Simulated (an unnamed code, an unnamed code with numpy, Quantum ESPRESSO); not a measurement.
# LiCl: band edges in two programs, part 2 of 2

How far can the band-edge numbers of LiCl be trusted? Compute them twice, with different programs.

Quantum ESPRESSO 7.5 and the unnamed code; DFT LDA, scalar-relativistic, plane waves, PseudoDojo stringent norm-conserving pseudopotentials (the session's first sound run).

So far, gap on the ground-state mesh (eV): 5.86 in steps 2, 9 and 10.

**11. Transport from the interpolated bands, the unnamed code**

This step: DFT LDA, scalar-relativistic, plane waves, PAW (unnamed code with numpy post-processing).

This step gave:

```
hole density-of-states mass at 300 K     : 2.18 m_e, all valleys
electron density-of-states mass at 300 K : 0.515 m_e, all valleys; rough where light
gap used                                 : 5.855 eV
```

Mean of the diagonal. Table of Seebeck coefficient by n-type doping:

```
n-type doping (cm^-3)  300 K (μV/K)  600 K (μV/K)  900 K (μV/K)
               1.0e17          -604          -697          -752
               1.0e18          -407          -499          -554
               3.0e18          -314          -405          -460
               1.0e19          -216          -304          -357
               3.0e19          -136          -215          -266
               1.0e20         -71.6          -130          -173
               3.0e20         -36.9         -71.7          -102
               1.0e21         -16.2         -32.9         -50.8
```

Mean of the diagonal. Seebeck coefficient against p-type doping:

```
p-type doping (cm^-3)  300 K (μV/K)  600 K (μV/K)  900 K (μV/K)
               1.0e17           808           955          1037
               1.0e18           609           757           839
               3.0e18           515           662           744
               1.0e19           412           559           641
               3.0e19           321           465           546
               1.0e20           227           365           444
               3.0e20           159           279           353
               1.0e21           114           198           259
```

Settings: bands on 18×18×10 points, 1432 star functions (5 a point), sums on 108×108×60; no shift of the gap.

The thermal density-of-states mass of electrons, 0.52 mₑ, agrees with 0.51 mₑ from the curvature and the valley count.

**12. Deformation potentials, the unnamed code**

Numbers from this step:

```yaml
modulus_for_uniform_scaling_voigt: 30.1 GPa
conduction_volume_potential: -2.005 eV, from the deepest semicore band
valence_volume_potential: 1.622 eV, from the deepest semicore band
longitudinal_constants: 41.3, 41.3, 39.4 GPa, along x, y and z of the run's Cartesian frame, ions relaxed
effective_acoustic_potentials: 2.08, 2.56 eV, electrons and holes, as the scattering model takes them: the volume part, with a shear part where a uniaxial potential or b and d were obtained; below cubic symmetry the r.m.s. over the strain directions that were run, each counted once
bulk_modulus: 30.1 GPa
volume_deformation_potential_of_the_gap: -3.627 eV, dE_gap/dlnV
pressure_coefficient_of_the_gap: 117.3 meV/GPa
```

Central differences at +-0.005; hydro per unit volume strain; mean over a degenerate set; potential at the nuclei: smooth potential under a Gaussian of 0.2 Å, mean over atoms; neither reference gives absolute potentials. Deformation, by row:

```
strain        band  point  kx (Å⁻¹)  ky (Å⁻¹)  kz (Å⁻¹)  dE/d(strain), from the electrostatic potential at the nuclei (eV)  the same from the deepest semicore band (eV)  lowest branch less the mean (eV)  highest branch less the mean (eV)
 hydro  conduction      Γ         0         0         0                                                             -3.091                                        -2.005                                 -                                  -
 hydro     valence      Γ         0         0         0                                                              0.536                                         1.622                                 -                                  -
    xx  conduction      Γ         0         0         0                                                             -3.028                                        -1.876                                 -                                  -
    xx     valence      Γ         0         0         0                                                              2.058                                         3.211                                 -                                  -
    zz  conduction      Γ         0         0         0                                                             -3.229                                         -2.27                                 -                                  -
    zz     valence      Γ         0         0         0                                                             -2.639                                         -1.68                                 -                                  -
```

One per cent more volume, by uniform scaling, moves the gap of 5.86 eV by -36 meV.

**13. Zone-centre phonons and dielectric response, the unnamed code**

Phonons follow from the second derivative of the energy, found here by linear response.

This step: DFT LDA, scalar-relativistic, plane waves, PAW (unnamed code).

File input.yaml:

```yaml
crystal:
  lattice:
    - [3.7998588811, 3.0e-10, 0.0]
    - [-1.8999294408, 3.2907743217, 0.0]
    - [0.0, 0.0, 6.038274838]
  atoms:
    - { symbol: Li, position: [0.6666666667, 0.3333333333, 0.878940362] }
    - { symbol: Li, position: [0.3333333333, 0.6666666667, 0.378940362] }
    - { symbol: Cl, position: [0.6666666667, 0.3333333333, 0.496060638] }
    - { symbol: Cl, position: [0.3333333333, 0.6666666667, 0.996060638] }
kpoints:
  mp_grid: { grid: [6, 6, 4] }
hamiltonian:
  xc: lda
scf:
  occupations: { method: fixed }
output:
  eigenvalues: true
phonons:
  method: dfpt
  dielectric: true
  rigid_motions: translations
```

Run with:

```console
dft run input.yaml --threads 4 --pin off --max-ram 9216MiB --backend cpu --events-out ev --progress --plain --runs-dir out
```

It took 26 s on 4 threads of Arm Neoverse N1, shared host; peak memory 0.54 GiB.

Numbers from this step:

```
VBM k       : 0, 0, 0
CBM k       : 0, 0, 0
point group : 6mm
```

ε∞:

```
2.62 0.00 0.00
0.00 2.62 0.00
0.00 0.00 2.66
```

ε₀ (ions relaxed, fixed cell):

```
4.27 0.00 0.00
0.00 4.27 0.00
0.00 0.00 4.64
```

Born charge (rows field, columns displacement) (e), principal values of the symmetric part by kind of site:

```
atom  atoms with these values    low  middle   high   mean
 Li1                        2   0.99    0.99   1.01   0.99
 Cl3                        2  -1.01   -0.99  -0.99  -0.99
```

In full for Li1:

```
0.99 0.00 0.00
0.00 0.99 0.00
0.00 0.00 1.01
```

The ions raise the dielectric constant from 2.63 to 4.39, as means over the axes. At Γ itself the modes leave out the LO-TO term; with it the longitudinal polar modes lie above their transverse partners.

**14. Outcome**

| Quantity | Value |
| --- | --- |
| gap | 5.86 (Quantum ESPRESSO), 5.86 (unnamed code) eV |
| electron conductivity mass | 0.509 (Quantum ESPRESSO), 0.509 (unnamed code) mₑ |
| Seebeck, n-type 1e19 cm⁻³, 300 K | -216 (Quantum ESPRESSO), -216 (unnamed code) µV/K |
| Seebeck, p-type 1e19 cm⁻³, 300 K | 412 (Quantum ESPRESSO), 412 (unnamed code) µV/K |
| volume deformation potential of the gap | -3.63 (Quantum ESPRESSO), -3.63 (unnamed code) eV |
| pressure coefficient of the gap | 117 (Quantum ESPRESSO), 117 (unnamed code) meV/GPa |
| bulk modulus | 30.2 (Quantum ESPRESSO), 30.1 (unnamed code) GPa |
| ε∞ | 2.63 (Quantum ESPRESSO), 2.63 (unnamed code) |
| static dielectric constant | 4.40 (Quantum ESPRESSO), 4.39 (unnamed code) |

What this shows: The gaps differ by 2 meV. Among the quantities of the table that exceed 0.2 in their units, and the masses, the largest relative difference is in the bulk modulus (0.3 %), and the median over these 9 is 0.0 %. The programs use different potentials, which explains part of the differences. Potentials of a single edge depend on each program's reference level, so only differences of edges are ranked here. The runs shown took (CPU time) 2.7 min in the unnamed code, on shared hosts. The structure was relaxed in Quantum ESPRESSO beforehand. The strained runs behind the potentials are not shown. Semilocal functionals usually give gaps that are too small, and light masses that are too light along with them.

[Launcher and loader lines and one remark on files are left out of these logs.]

[Logs are printed without paths, hosts, clocks, repeated set-up lines and the standing remarks that a program may print on its own settings, such as how far it seeks lower states.]

[Hosts, paths, dates, database ids (printed as entryN), source tags and the programs' standing remarks are cut or masked in the printed files.]
